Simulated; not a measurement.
# Sn_Si in SiC (P6_3mc), charge 0, part 2 of 2

One charge state (0) of a substitutional impurity in SiC (P6_3mc), run in a cell of 108 host atoms with 1 Si taken out and 1 Sn put in.

Plane-wave PAW DFT, r2SCAN; relaxation and single points of a defect supercell.

So far: Starting point; Relaxing the atoms, r2SCAN.

## 3. Levels and charges at this geometry

Level of this step: plane-wave PAW DFT, r2SCAN; single point of a neutral defect supercell on the structure relaxed with r2SCAN; PAW set soft_1.

The relaxed structure is kept and the sampling changed to a 2×2×2 shifted mesh. This run also reports how far each state near the gap is spread.

The sampling is now a 2×2×2 shifted mesh.

File q0.point/input.yaml:

```yaml
crystal:
  checkpoint: "../q0.relax.run"
  host: checkpoint
basis:
  ecutwfc: 500
  xc_grid: 2
hamiltonian:
  xc: r2scan
  pseudopotentials: { kind: paw, paw: { folder: soft_1 } }
kpoints:
  mp_grid: { grid: [2, 2, 2], shift: [0.5, 0.5, 0.5] }
scf:
  occupations: { method: fermi_dirac, width: 0.01 }
  max_iter: 80
output:
  forces: true
  eigenvalues: true
  charged_corrections:
    epsilon: [7.09, 7.09, 7.35]
    static_epsilon: [10.43, 10.43, 10.95]
    defect_position: [0.666667, 0.666667, 0.499722]
  eigenstates: { localisation: true }
  populations: true
  band_densities: [{ bands: [v1, v1] }, { bands: [c1, c1] }]
  write_density: true
  write_potential: true
  volumetric_format: npy
checkpoint:
  read: "../q0.relax.run"
  write: "../q0.point.run"
  compress: false
  write_wavefunctions: false
  write_every: 100000
```

Command:

```console
> dft run input.yaml --threads 4 --pin off --max-ram 15073MiB --backend cpu --events-out ev --progress --plain --runs-dir out
```

Numbers of over 12 decimals in the logs are rounded to 6 here.

Output:

```text
[...]
crystal.checkpoint: the structure is that of <dir>, a `relax` run, at its step 6: its result, under r2scan at a charge of 0 e; 108 atoms read, 0 with a starting moment; crystal.structure_sha256 for this input is
[...]
Crystal: 108 atoms, lattice volume = 1116.095 Å³
Basis set: ecut = 500 eV, 28399 PW (Γ), exchange–correlation on 144×144×240 points (8 copies of the dense FFT grid, shifted against one another)
Bands: 329, of which v1, the nominal top of the filled ones, is band 221 counted from 1 (220 counted from 0)
Symmetry: 1 space group operations
[...]
k-points: 4 of 8 (time reversal used)
[...]
SCF iter   6: F=-53528.439581 eV  HF=-53528.439581 eV  |F-HF|=1.95e-8  |Δ(HF+E_count)|=   1.11e-7  Δρ=2.28e-6  dr2=5.65e-8  dr2_τ=6.04e-9  ethr=2.26e-11  ⟨swp⟩=15.5  Hψ=10733  notcnv=0
SCF 1 converged in 6 iterations: F = -53528.439581 eV  dr2 = 5.65e-8
[...]
SCF converged after 6 iterations
Free energy (F): -53528.439581 eV
[...]
Internal energy: -53528.439581 eV  (E = F + TS)
E sigma→0 (E₀):  -53528.439581 eV
Fermi energy:    10.878427 eV
[...]
--- Forces (eV/Å), atoms counted from 1 ---
  atom   1  Si     0.04668651    -0.02436520     0.03533248
  atom   2  Si    -0.04078160     0.02505635     0.03688264
  [... 2 atoms left out ...]
  atom   5  Si     0.07490447     0.04560421     0.02585856
  [... 23 atoms left out ...]
  atom  29  Si     0.00909763    -0.01722615     0.04212985
  [... 23 atoms left out ...]
  atom  53  Si     0.00288773    -0.08666282     0.02610172
  [... 5 atoms left out ...]
  atom  59  C      0.12870913     0.10732992     0.04501552
  [... 5 atoms left out ...]
  atom  65  Si     0.05491087     0.01177759     0.03621523
  [... 5 atoms left out ...]
  atom  71  C     -0.09411016     0.05353700    -0.02036054
  [... 17 atoms left out ...]
  atom  89  Si     0.02286117    -0.00599025     0.04052557
  [... 11 atoms left out ...]
  atom 101  Sn     0.00513662    -0.00834836     0.00905428
  [... 2 atoms left out ...]
  atom 104  C      0.08346041    -0.04071051    -0.10264746
  [... 2 atoms left out ...]
  atom 107  C     -0.02856077    -0.16909043     0.03275776
  [... 1 atom left out ...]
  max |Σ_I F_I| component: 7.10e-2 eV/Å
--- Band table (eV) ---
[...]
[... further k-points left out ...]
--- Löwdin populations: 108 sites ---
  site symbol       q [e]
     0     Si      2.9321
     1     Si      2.9349
  [... 2 atoms left out ...]
     4     Si      2.9414
  [... 23 atoms left out ...]
    28     Si      2.9435
  [... 23 atoms left out ...]
    52     Si      2.9413
  [... 5 atoms left out ...]
    58      C      5.0211
  [... 5 atoms left out ...]
    64     Si      2.9428
  [... 5 atoms left out ...]
    70      C      5.0216
  [... 17 atoms left out ...]
    88     Si      2.9435
  [... 11 atoms left out ...]
   100     Sn     12.7697
  [... 2 atoms left out ...]
   103      C      5.0194
  [... 2 atoms left out ...]
   106      C      5.0211
  [... 1 atom left out ...]
  spilling = 0.009909 (of n_electrons = 442.000000)
--- Band densities, each state counted as filled ---
  window                                       electrons  max residual (eV)  cut levels
  bands: [v1, v1]                               2.000000             2.2e-9           0
  bands: [c1, c1]                               2.000000             3.4e-4           0
```

The job ended after 3.6 min (4 threads of Arm Neoverse V1, shared host; peak memory 8.1 GiB; 14 min of CPU time).

Under r2SCAN at a 2×2×2 shifted mesh the largest force component on this structure is 0.17 eV/Å, so it isn't at rest in these settings.

States next to the filling edge at the first k-point, on the run's own zero (eigenstates.tsv). The participation number counts the atoms that a state is spread over, of 108; bands count from 0.

```
spin  band  energy (eV)  occupation  participation  largest share on  share
both   215        8.865        2.00           67.5                C8   0.04
both   216        8.975        2.00           65.7               C71   0.03
both   217        9.086        2.00           74.4               C43   0.02
both   218        9.116        2.00           71.2              C104   0.03
both   219        9.217        2.00           60.7               C71   0.05
both   220        9.334        2.00           74.6               C71   0.04
both   221       12.399        0.00           99.6              Si64   0.02
both   222       12.431        0.00           98.8             Si100   0.02
both   223       12.690        0.00           97.6              Si39   0.02
both   224       12.705        0.00           92.8              Si15   0.02
both   225       12.978        0.00          105.5               Si4   0.01
```

Under r2SCAN at the first k-point of a 2×2×2 shifted mesh, the highest filled state is spread over 75 of 108 atoms, and the lowest empty one, 3.07 eV above it, is spread over 100 of 108 atoms.

Löwdin populations of the atoms near the centre, and their excess over far atoms of the same element, which can also hold differences between inequivalent host sites (the log counts sites from 0):

```
 atom  distance from the centre (Å)  electrons  excess
Sn101                          0.01     12.770       -
  C71                          2.07      5.022   0.043
  C59                          2.08      5.021   0.043
 C107                          2.08      5.021   0.043
 C104                          2.09      5.019   0.041
 Si89                          3.10      2.944   0.003
 Si29                          3.11      2.943   0.003
 Si53                          3.11      2.941   0.000
```

Smooth density of the highest filled band in the ac plane at fractional y = 0.667, through the centre, with atoms of Si and C and Sn within 0.45 Å of it.

Values in units of 1e-2 Å⁻³, 13 rows by 16 columns, each cell a mean:
```
0.2 0.1 0.0 0.0 0.2 0.3 0.1 0.0 0.0 0.1 0.3 0.2 0.0 0.0 0.1 0.2
0.9 0.3 0.0 0.1 0.4 0.9 0.5 0.1 0.0 0.3 0.9 0.7 0.2 0.0 0.2 0.6
0.2 0.1 0.1 0.1 0.1 0.2 0.1 0.1 0.1 0.1 0.2 0.2 0.1 0.1 0.1 0.1
0.0 0.1 0.4 0.4 0.1 0.0 0.0 0.3 0.4 0.1 0.0 0.0 0.2 0.5 0.3 0.0
0.0 0.0 0.1 0.2 0.0 0.0 0.0 0.1 0.2 0.1 0.0 0.0 0.0 0.2 0.1 0.0
0.0 0.3 0.3 0.2 0.1 0.0 0.2 0.3 0.2 0.2 0.2 0.1 0.3 0.4 0.2 0.0
0.1 0.3 0.3 0.3 0.2 0.1 0.2 0.2 0.3 0.2 0.4 0.3 0.3 0.3 0.2 0.1
0.6 0.2 0.0 0.1 0.4 0.7 0.3 0.1 0.0 0.3 0.9 0.7 0.2 0.0 0.1 0.5
0.5 0.2 0.1 0.1 0.3 0.6 0.4 0.1 0.1 0.5 1.5 1.2 0.4 0.1 0.2 0.5
0.0 0.0 0.1 0.1 0.0 0.0 0.0 0.1 0.1 0.1 0.1 0.1 0.1 0.2 0.1 0.0
0.0 0.1 0.3 0.1 0.0 0.0 0.1 0.2 0.2 0.0 0.0 0.0 0.2 0.3 0.1 0.0
0.0 0.0 0.0 0.1 0.0 0.0 0.0 0.0 0.1 0.0 0.0 0.0 0.0 0.1 0.0 0.0
0.0 0.1 0.2 0.2 0.1 0.0 0.1 0.1 0.2 0.1 0.0 0.0 0.1 0.2 0.2 0.1
```
Columns run along a (9.2 Å), rows up along c (15.1 Å). Atoms in or near the plane, at fractional coordinates: Si at (0.00, 0.50), Si at (0.00, 0.00), C at (0.00, 0.87), C at (0.00, 0.37), Si at (0.33, 0.50), Si at (0.33, 0.00), C at (0.33, 0.87), C at (0.33, 0.37), Sn at (0.67, 0.50), Si at (0.67, 0.00), C at (0.67, 0.87), C at (0.67, 0.36).

Smooth density of the lowest empty band in the ac plane at fractional y = 0.667, through the centre, with atoms of Si and C and Sn within 0.45 Å of it.

Ten steps, logarithmic in the rise over the least value, from '0' (0.09 × 1e-3 Å⁻³) to '9' (9.98 × 1e-3 Å⁻³), each cell a mean:
```
55555566536766666457777776
76555566654555666666666667
87433335664323346775322357
97544455765445557764455568
55455655433567655444677655
00245542102466542003677642
32246643333344443213566544
77654456666653566655544677
98874467777765677766545788
88753356777544566665413578
76433345665421233343343346
45666654345554425654344433
46777776456665535654444554
66655566666655542345555566
86422346776443345665454457
97666656887554457765443468
65688864455677645666666556
14678763024677641134565421
45567753345565443445665334
88764677777754677777655788
99975678888866788888636899
99863467888754678887635789
87544556776532467875543578
53355665544555555545677665
```
Columns run along a (9.2 Å), rows up along c (15.1 Å). Atoms in or near the plane, at fractional coordinates: Si at (0.00, 0.50), Si at (0.00, 0.00), C at (0.00, 0.87), C at (0.00, 0.37), Si at (0.33, 0.50), Si at (0.33, 0.00), C at (0.33, 0.87), C at (0.33, 0.37), Sn at (0.67, 0.50), Si at (0.67, 0.00), C at (0.67, 0.87), C at (0.67, 0.36).

Electrostatic potential energy in the ac plane at fractional y = 0.667, through the centre, with atoms of Si and C and Sn within 0.45 Å of it. With pseudopotentials it is smooth inside the atoms' cores, unlike the true potential.

Values in eV, 13 rows by 16 columns, each cell a mean:
```
-11   1  11   9  -5 -11  -5   9  11   1 -11  -9   6  11   6  -9
-24   2   7   7  -6 -24  -8   7   7   2 -22 -17   7   6   7 -16
  9   9   4   6  10   8  10   6   4   9   9   9   8   3   8  10
 13  11   7   8  12  13  12   8   7  11  13  13  10   7   9  12
 11   9   3   4  10  11  10   5   4   9  11  11   8   3   7  11
 -1   8  10  10   4  -1   6  10  10   5  -3  -1   8  11  10   2
-16  -9   9   6 -17 -14 -15   7   8 -11   3  -4  -6   9   2 -20
-12   6  11  11   0 -13   0  11  11   6  -9  -5   9  11  10  -7
-10   4   2   4  -1 -11  -1   4   2   2 -16 -11   5   2   5  -7
 13  12   9  10  12  13  12   9   9  12  13  13  11   8  10  13
 12   9   2   4  10  12  10   4   2   9  12  11   7   1   7  11
 10  10   8   9  10  10  10   9   8  10  10  10  10   8  10  10
-12  -3   9   8  -9 -11  -9   7   9  -2 -12 -12   3   9   4 -13
```
Columns run along a (9.2 Å; values clipped at the 3rd and 97th percentile), rows up along c (15.1 Å). Atoms in or near the plane, at fractional coordinates: Si at (0.00, 0.50), Si at (0.00, 0.00), C at (0.00, 0.87), C at (0.00, 0.37), Si at (0.33, 0.50), Si at (0.33, 0.00), C at (0.33, 0.87), C at (0.33, 0.37), Sn at (0.67, 0.50), Si at (0.67, 0.00), C at (0.67, 0.87), C at (0.67, 0.36).

## 4. What came out

| Property | Result |
| --- | --- |
| charge | 0 |
| total moment | none, the run has no spin polarisation |
| energy gained in the first finished relaxation of this state as set up | 6.20 eV, from the randomly displaced start |
| largest displacement from the ideal sites | 0.20 Å |
| neighbours of Sn101 | C 2.07, C 2.08, C 2.08, C 2.09, Si 3.10, Si 3.10, Si 3.11, Si 3.11, Si 3.11, Si 3.11, Si 3.13, Si 3.13, Si 3.13, Si 3.13 Å |
| move of Sn101 off its site | 0.01 Å |
| highest filled state at the first k-point | spread over 75 of 108 atoms |
| lowest empty state at the first k-point | 3.07 eV above it, spread over 100 of 108 atoms |

In words: At charge 0 the cell relaxes by 6.20 eV from its start (a figure that depends in part on that start) in its first finished relaxation; after the last one (r2SCAN) atoms stand up to 0.20 Å from the ideal sites; at the first k-point the highest filled state is spread over 75 of 108 atoms and the lowest empty one lies 3.07 eV above it. place-levels (r2SCAN) holds charge 0 at 0 μB, and puts (+1/0) at 0.00 eV (with band filling) and (0/−1) at 2.40 eV (with band filling) above the valence top, with a gap of 2.37 eV. The energy fell by 6.199 eV from the randomly displaced start; against the sites as typed, C104 ends farthest off, by 0.20 Å, once the mean shift is taken out. What this leaves open: r2SCAN makes the gap too small and tends to spread out bound carriers; spin–orbit coupling, which can matter with heavy atoms, is left out; force components of up to 0.17 eV/Å remain in a run at the final settings.

[Logs are printed without paths, hosts, clocks, repeated set-up lines and the standing remarks that a program may print on its own settings, such as how far it seeks lower states.]

[Hosts, paths, dates, database ids (printed as entryN), source tags and the programs' standing remarks are cut or masked in the printed files.]

[A defect's name tells the site on which it was built; relaxed atoms can leave that site.]

[For some hosts the program warned that the k-mesh of the response run may be too coarse for force constants and the static dielectric constant; such warnings are not shown here.]
